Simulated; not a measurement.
# As_F in NaF (Fm-3m): charge-transition levels and formation energies

Aim: at which Fermi levels does As_F in NaF (Fm-3m) change its charge? The model is a cell of 54 host atoms with 1 F taken out and 1 As put in.

Calculated with an electronic-structure code; place-levels on HSE06 runs: charge-transition levels and formation energies with image-charge correction and potential alignment at the atomic sites.

In doubt: the hybrid run may have settled on a false gap or state (in some of the runs), so the values of those runs are not to be relied on.

**1. Set-up**

The cell holds 54 atoms: 27 Na, 26 F and 1 As. Cell: a = 9.816 Å, b = 9.816 Å, c = 9.816 Å, α = 60.0°, β = 60.0°, γ = 60.0°. It derives from NaF (space group Fm-3m). Nearest the centre at fractional (0.500, 0.500, 0.500): As28 at 0.00 Å, Na51 at 2.31 Å, Na47 at 2.31 Å, Na35 at 2.31 Å, Na29 at 2.31 Å, Na45 at 2.31 Å, Na33 at 2.31 Å, F26 at 3.27 Å.

As a file:

```xyz
54
Lattice="0.0000 6.9412 6.9412 6.9412 0.0000 6.9412 6.9412 6.9412 0.0000" Properties=species:S:1:pos:R:3 pbc="T T T"
Na    0.0000    0.0000    0.0000
F     2.3137    2.3137    2.3137
Na    2.3137    2.3137    0.0000
F     4.6275    4.6275    2.3137
Na    4.6275    4.6275    0.0000
F     6.9412    6.9412    2.3137
Na    2.3137    0.0000    2.3137
F     4.6275    2.3137    4.6275
Na    4.6275    2.3137    2.3137
F     6.9412    4.6275    4.6275
Na    6.9412    4.6275    2.3137
F     9.2550    6.9412    4.6275
Na    4.6275    0.0000    4.6275
F     6.9412    2.3137    6.9412
Na    6.9412    2.3137    4.6275
F     9.2550    4.6275    6.9412
Na    9.2550    4.6275    4.6275
F    11.5687    6.9412    6.9412
Na    0.0000    2.3137    2.3137
F     2.3137    4.6275    4.6275
Na    2.3137    4.6275    2.3137
F     4.6275    6.9412    4.6275
Na    4.6275    6.9412    2.3137
F     6.9412    9.2550    4.6275
Na    2.3137    2.3137    4.6275
F     4.6275    4.6275    6.9412
Na    4.6275    4.6275    4.6275
As    6.9412    6.9412    6.9412
Na    6.9412    6.9412    4.6275
F     9.2550    9.2550    6.9412
Na    4.6275    2.3137    6.9412
F     6.9412    4.6275    9.2550
Na    6.9412    4.6275    6.9412
F     9.2550    6.9412    9.2550
Na    9.2550    6.9412    6.9412
F    11.5687    9.2550    9.2550
Na    0.0000    4.6275    4.6275
F     2.3137    6.9412    6.9412
Na    2.3137    6.9412    4.6275
F     4.6275    9.2550    6.9412
Na    4.6275    9.2550    4.6275
F     6.9412   11.5687    6.9412
Na    2.3137    4.6275    6.9412
F     4.6275    6.9412    9.2550
Na    4.6275    6.9412    6.9412
F     6.9412    9.2550    9.2550
Na    6.9412    9.2550    6.9412
F     9.2550   11.5687    9.2550
Na    4.6275    4.6275    9.2550
F     6.9412    6.9412   11.5687
Na    6.9412    6.9412    9.2550
F     9.2550    9.2550   11.5687
Na    9.2550    9.2550    9.2550
F    11.5687   11.5687   11.5687
```

Screening for the image-charge correction: ε∞ = 1.90, ε0 = 5.29, computed on the host (DFPT, PBEsol).

The cell's shortest repeat is 9.8 Å.

**2. The runs of each charge state**

Levels follow from differences of total energies between charge states, each relaxed by itself.

Random displacements of about 0.05 Å break the site symmetry at the start, so that the relaxation can reach a distorted minimum if there is one. Forces are taken at one point at (¼, ¼, ¼). The cell holds 2 electrons more than the neutral one, with a uniform background that keeps it neutral on the whole.

One state's input; the others differ in charge, spin, start and seed, and in occupations where the table says so.

qm2.relax/input.yaml reads:

```yaml
crystal:
  lattice:
    - [0.0, 2.31374787, 2.31374787]
    - [2.31374787, 0.0, 2.31374787]
    - [2.31374787, 2.31374787, 0.0]
  atoms:
    - { symbol: Na, position: [0.0, 0.0, 0.0] }
    - { symbol: F, position: [0.5, 0.5, 0.5] }
  supercell: [3, 3, 3]
  defects: [{ substitution: { at: 27, symbol: As } }]
total_charge: -2
basis:
  ecutwfc: 420
  xc_grid: 2
hamiltonian:
  xc: pbesol
kpoints:
  mp_grid: { grid: [1, 1, 1], shift: [0.25, 0.25, 0.25] }
scf:
  occupations: { method: fixed }
  max_iter: 60
output:
  forces: true
  charged_corrections:
    epsilon: 1.9
    static_epsilon: 5.29
    defect_position: [0.5, 0.5, 0.5]
relax:
  f_tol: 0.02
  max_steps: 60
  random_displacement: { amplitude: 0.05, seed: 1990 }
checkpoint:
  write: "../qm2.relax.run"
  compress: false
  write_wavefunctions: true
  write_every: 100000
```

Launch:

```console
$ dft run input.yaml --threads 32 --pin off --max-ram 131891MiB --backend cuda --events-out ev --progress --plain --runs-dir out
```

Exact exchange opens the gap and lessens the self-interaction that spreads bound carriers; this run is a single point that starts from the saved hybrid relaxation.

The run of this state that the levels use, under HSE06:

qm2.hybq/input.yaml reads:

```yaml
crystal:
  checkpoint: "../qm2.hrelax.run"
  host: checkpoint
total_charge: -2
basis:
  ecutwfc: 420
  xc_grid: 2
hamiltonian:
  xc: hse06
kpoints:
  mp_grid: { grid: [1, 1, 1], shift: [0.25, 0.25, 0.25] }
scf:
  occupations: { method: fermi_dirac, width: 0.01 }
  max_iter: 60
output:
  forces: true
  charged_corrections:
    epsilon: 1.9
    static_epsilon: 5.29
    defect_position: [0.5, 0.5, 0.5]
  eigenvalues: true
checkpoint:
  read: "../qm2.hrelax.run"
  write: "../qm2.hybq.run"
  compress: false
  write_wavefunctions: false
  write_every: 100000
```

Relaxations under PBEsol at one point at (¼, ¼, ¼); times on 1 × NVIDIA GB200 with 32 threads of Arm Neoverse V2, shared host:

```csv
charge,moment (μB),occupations,outcome,steps,largest displacement against the far atoms (Å),time
−2,0,fixed,converged,6,0.21,3.3 s
−1,1,fixed,converged,7,0.25,5.4 s
0,0,fixed,not converged,-,-,1.9 s
0,0,fermi-dirac,converged,5,0.29,3.9 s
0,2,fixed,converged,6,0.30,5 s
```

Relaxations under HSE06 at the zone centre alone; times on 1 × NVIDIA GB200 with 32 threads of Arm Neoverse V2, shared host:

```csv
charge,moment (μB),occupations,outcome,steps,largest displacement against the far atoms (Å),time
−2,0,fixed,converged,2,0.21,4.6 s
−1,1,fixed,converged,2,0.25,8 s
0,0,fermi-dirac,converged,6,0.33,27 s
0,2,fixed,converged,2,0.30,9.3 s
```

Single points under HSE06 at one point at (¼, ¼, ¼); times on 1 × NVIDIA GB200 with 32 threads of Arm Neoverse V2, shared host:

```csv
charge,moment (μB),occupations,outcome,time
−2,0,fermi-dirac,converged,4.1 s
−1,1,fermi-dirac,converged,7.7 s
0,0,fermi-dirac,converged,9.2 s
0,2,fermi-dirac,converged,7 s
```

Distances (Å) from As28 to the nearest atoms after relaxation with HSE06:

```csv
charge,moment (μB),1.,2.,3.,4.,5.,6.
−2,0,Na 2.52,Na 2.52,Na 2.52,Na 2.52,Na 2.52,Na 2.52
−1,1,Na 2.56,Na 2.56,Na 2.56,Na 2.56,Na 2.56,Na 2.56
0,0,Na 2.60,Na 2.60,Na 2.61,Na 2.61,Na 2.61,Na 2.61
0,2,Na 2.60,Na 2.60,Na 2.60,Na 2.60,Na 2.60,Na 2.60
```

**3. Levels against the band edges, HSE06, the zone centre alone**

Exact exchange opens the gap and lessens the self-interaction that spreads bound carriers; this run is a single point that starts from the saved hybrid relaxation.

qm2.hyb/input.yaml, as its differences from qm2.hybq/input.yaml of step 2:

```diff
@@ -10,3 +10,3 @@
 kpoints:
-  mp_grid: { grid: [1, 1, 1], shift: [0.25, 0.25, 0.25] }
+  mp_grid: { grid: [1, 1, 1] }
 scf:
@@ -21,5 +21,6 @@
   eigenvalues: true
+  eigenstates: { localisation: true }
 checkpoint:
   read: "../qm2.hrelax.run"
-  write: "../qm2.hybq.run"
+  write: "../qm2.hyb.run"
   compress: false
```

Wall time 3.2 s (1 × NVIDIA GB200 with 32 threads of Arm Neoverse V2, shared host); peak memory 1.5 GiB.

levels.hyb.yaml reads:

```yaml
host:
  run: host.hyb.run
states: [qm2.hyb.run, qm1_M1.hyb.run, q0.hyb.run, q0_M2.hyb.run]
geometry_from:
  qm2.hyb.run: qm2.hrelax.run
  qm1_M1.hyb.run: qm1_M1.hrelax.run
  q0.hyb.run: q0.hrelax.run
  q0_M2.hyb.run: q0_M2.hrelax.run
chemical_potentials:
  F:
    energy: -805.249335
    dataset: <sha256 of the dataset>
  As:
    energy: -4857.224629
    dataset: <sha256 of the dataset>
```

Launch:

```console
$ dft place-levels levels.hyb.yaml -- --threads 32 --pin off --max-ram 131891MiB
```

Numbers of over 12 decimals in the logs are rounded to 6 here.

Log:

```text
(0/-1) 6.664 eV above the valence edge, 1.845 eV under the conduction edge
(-1/-2) 8.457 eV above the valence edge, 0.052 eV under the conduction edge
formation energy of charge 0: +9.632 eV with the Fermi level at the valence edge
formation energy of charge -1: +16.296 eV with the Fermi level at the valence edge
formation energy of charge -2: +24.753 eV with the Fermi level at the valence edge
  edges by hse06, gap 8.509 eV; the host is sampled to repeats of 9.82 Å
[... the lines on each state left out ...]
```

Wall time 0.21 s (32 threads).

Under HSE06 the gap is 8.51 eV, (0/−1) 6.66, (−1/−2) 8.46 eV.

**4. Placing the levels, HSE06, one point at (¼, ¼, ¼)**

A charged cell interacts with its images and the background, and its potential has another zero than the host's. place-levels removes the first by a point-charge model, screened by the static dielectric constant since the ions have relaxed around the charge, and the second by comparing potentials at atoms far from the defect.

The host is a run of the defect-free crystal in the same cutoffs, grids and k-points, so that basis and sampling errors cancel in part in the differences. The host is run in a cell of 2 atoms on a matching mesh. Its band edges are searched through the zone by a band path, so the gap is smaller than, or equal to, that on the mesh. Chemical potentials are energies per atom of F (F2 molecule) and As (grey arsenic (A7)), run with the same functional and cutoff.

levels.hybq.yaml reads:

```yaml
host:
  run: host.hybq.run
states: [qm2.hybq.run, qm1_M1.hybq.run, q0.hybq.run, q0_M2.hybq.run]
geometry_from:
  qm2.hybq.run: qm2.hrelax.run
  qm1_M1.hybq.run: qm1_M1.hrelax.run
  q0.hybq.run: q0.hrelax.run
  q0_M2.hybq.run: q0_M2.hrelax.run
chemical_potentials:
  F:
    energy: -805.249335
    dataset: <sha256 of the dataset>
  As:
    energy: -4857.224629
    dataset: <sha256 of the dataset>
```

Launch:

```console
$ dft place-levels levels.hybq.yaml -- --threads 32 --pin off --max-ram 131891MiB
```

Log:

```text
[... repeated set-up lines and file paths are left out, and long positions are rounded to six places ...]
(0/-1) 6.629 eV above the valence edge, 1.875 eV under the conduction edge
(-1/-2) 8.373 eV above the valence edge, 0.131 eV under the conduction edge
formation energy of charge 0: +9.595 eV with the Fermi level at the valence edge
formation energy of charge -1: +16.224 eV with the Fermi level at the valence edge
formation energy of charge -2: +24.597 eV with the Fermi level at the valence edge
  edges by hse06, gap 8.504 eV; the host is sampled to repeats of 9.82 Å
  the defect's cells are sampled to repeats of 9.82 Å, like sampling
  charge 0: +0.000 eV for its dipole among its images, +0.000 omitted
  charge -1: -66067.0958 eV with its correction of +0.106 eV, at epsilon 5.29, aligned at sites: +0.3435 eV, mean over 21 atomic sites at or beyond 4.91 Å from the defect at [0.5000, 0.5000, 0.5000], with +0.000000 for the charge's moments and without [...]
[...]
charge 0: states[2] (q0.hybq.run) stands 1.086 eV higher, with a moment of 0.00 μB against 2.00
  of the host: a hybrid's levels can ripple along a path where its exchange mesh is coarse, and an extremum then takes the crest, of which none of its warnings tells: converge the edges in the exchange mesh (kpoints.mp_grid)
  of states[3] (q0_M2.hybq.run): its alignment with the host at atomic sites is doubtful: the cell is too small to show whether the defect's potential has decayed: take a larger one; stability_check_not_made; [...]
  of states[1] (qm1_M1.hybq.run): how wide its charge is, is not read beside other atoms or cores, and a band state would take no correction. [...]
  of states[0] (qm2.hybq.run): how wide its charge is, is not read beside other atoms or cores, and a band state would take no correction. [...]
  of states[2] (q0.hybq.run): its alignment with the host at atomic sites is doubtful: the cell is too small to show whether the defect's potential has decayed: take a larger one; stability_check_not_made
```

Wall time 0.18 s (32 threads).

Under HSE06 the gap is 8.50 eV, (0/−1) 6.63, (−1/−2) 8.37 eV; the stage before (HSE06, at other k-points) gave a gap of 8.51 eV and levels within 0.08 eV of these.

Levels between the charges placed, in eV above the valence top:

```csv
,gap (eV),(0/−1),(−1/−2)
HSE06,8.50,6.63,8.37
```

Corrections by state:

```csv
charge,moment (μB),image terms and alignment (eV),band filling (eV),ε used,"over the lowest of its charge, as the program ranks them, band filling apart (eV)"
0,2.0,0.000,-,-,0.000
−1,1.0,0.106,-,5.29,0.000
−2,0.0,1.102,-,5.29,0.000
0,0.0,0.000,-,-,1.086
```

From the program's caveats on the states, each cut to its opening words:

- charge 0 (2 μB), −1 (1 μB), −2, 0: its alignment with the host at atomic sites is doubtful: the cell is too small to show whether the defect's potential has decayed: take a larger one
- charge 0 (2 μB), −1 (1 μB), 0: flagged: stability check not made
- charge −1 (1 μB), −2: how wide its charge is, is not read beside other atoms or cores, and a band state would take no correction

Chemical potentials of the elements' reference phases, run alike. Formation energies (elemental references), with the Fermi level at the valence top and at the conduction bottom (gap 8.50 eV):

```csv
charge,at valence top (eV),at conduction bottom (eV),correction included (eV)
0,9.59,9.59,0.00
−1,16.22,7.72,0.11
−2,24.60,7.59,1.10
```

```tsv
Fermi level (eV)	lowest formation energy (eV)
0.00	9.59
0.77	9.59
1.54	9.59
2.32	9.59
3.09	9.59
3.86	9.59
4.64	9.59
5.41	9.59
6.19	9.59
6.96	9.26
7.73	8.49
8.50	7.59
```

**5. place-levels, PBE0 form with 0.526 exact exchange**

PBE0 form with 0.526 exact exchange on the same structure is run to see how far the result rests on the functional.

qm2.hyb2/input.yaml, as its differences from qm2.hyb/input.yaml of step 3:

```diff
@@ -8,3 +8,3 @@
 hamiltonian:
-  xc: hse06
+  xc: { preset: pbe0, exx: 0.526 }
 kpoints:
@@ -21,6 +21,5 @@
   eigenvalues: true
-  eigenstates: { localisation: true }
 checkpoint:
   read: "../qm2.hrelax.run"
-  write: "../qm2.hyb.run"
+  write: "../qm2.hyb2.run"
   compress: false
```

The job ended after 3.6 s (1 × NVIDIA GB200 with 32 threads; peak memory 1.6 GiB; 11 s of CPU time).

levels.hyb2.yaml reads:

```yaml
host:
  run: host.hyb2.run
states: [qm2.hyb2.run, qm1_M1.hyb2.run, q0.hyb2.run, q0_M2.hyb2.run]
geometry_from:
  qm2.hyb2.run: qm2.hrelax.run
  qm1_M1.hyb2.run: qm1_M1.hrelax.run
  q0.hyb2.run: q0.hrelax.run
  q0_M2.hyb2.run: q0_M2.hrelax.run
```

Launch:

```console
$ dft place-levels levels.hyb2.yaml -- --threads 32 --pin off --max-ram 131891MiB
```

Log:

```text
(0/-1) 9.350 eV above the valence edge, 3.283 eV under the conduction edge
(-1/-2) 11.239 eV above the valence edge, 1.394 eV under the conduction edge
  edges by {"exchange":"pbe","correlation":"pbe","exx":{"coeff":0.526,"omega":null}}, gap 12.633 eV; the host is sampled to repeats of 9.82 Å
[... the lines on each state left out ...]
```

Wall time 0.2 s (32 threads).

Under PBE0 form with 0.526 exact exchange the gap is 12.63 eV, (0/−1) 9.35, (−1/−2) 11.24 eV; the stage before (HSE06, at other k-points) gave a gap of 8.50 eV and levels within 2.87 eV of these.

**6. Side by side**

Levels between neighbouring charges, in eV above each run's own valence top:

```csv
,gap (eV),(0/−1),(−1/−2),GPU time a state at this stage (restarts are quicker than cold starts)
"HSE06, zone centre alone",8.51,6.66,8.46,5.6 s
"HSE06, (¼, ¼, ¼)",8.50,6.63,8.37,7 s
"PBE0 form with 0.526 exact exchange on HSE06 structures, zone centre alone",12.63,9.35,11.24,4.9 s
```

**7. Results**

```
gap of the host                                                             : 8.50 eV (HSE06)
level (0/minus 1)                                                           : 6.63 eV above the valence top
level (minus 1/minus 2)                                                     : 8.37 eV above the valence top
lowest of the charges placed, just above the valence top (0.02 eV)          : 0
lowest of the charges placed, just below the conduction bottom (0.02 eV)    : −2
lowest formation energy at mid-gap of the charges run, elemental references : 9.59 eV
```

Of the charges placed (−2, −1 and 0), the lowest changes at 6.63 eV (0/−1) and 8.37 eV (−1/−2) above the valence top, in a gap of 8.50 eV. (−1/−2) lies nearer to a band edge than the share of the finite-size correction in it (1.00 eV), and that correction holds for a localised charge alone. (−1/−2) lies 0.13 eV from a band edge, less than the doubt on such levels. Charges above 0 and below −2 were not placed, so these runs say nothing of levels that involve them. States placed: 0 at 2 μB and 0 μB; −1 at 1 μB; −2 at 0 μB. Other spin states or structures, where not listed, weren't placed. Under HSE06, the change of sampling (the zone centre alone against one point at (¼, ¼, ¼)) moves a level by 0.08 eV, which is the scale of doubt on levels at the coarser sampling. As is taken at its element; compounds, which aren't counted here, bound the chemical potentials and would shift these formation energies. The program doubts the alignment of potentials for at least one state, a sign that the cell is small. What this leaves open: one k-point off the zone centre stands for the whole zone; where a gas molecule sets a chemical potential or the host's formation energy, its binding is uncorrected; force components of up to 0.23 eV/Å remain in a run at the final settings.

[Logs are printed without paths, hosts, clocks, repeated set-up lines and the standing remarks that a program may print on its own settings, such as how far it seeks lower states.]

[Hosts, paths, dates, database ids (printed as entryN), source tags and the programs' standing remarks are cut or masked in the printed files.]

[Where a table of states has a column of steps, it counts the stored structures, which are thinned; the runs took as many ionic steps or more.]

[A defect's name tells the site on which it was built; relaxed atoms can leave that site.]

[For some hosts the program warned that the k-mesh of the response run may be too coarse for force constants and the static dielectric constant; such warnings are not shown here.]
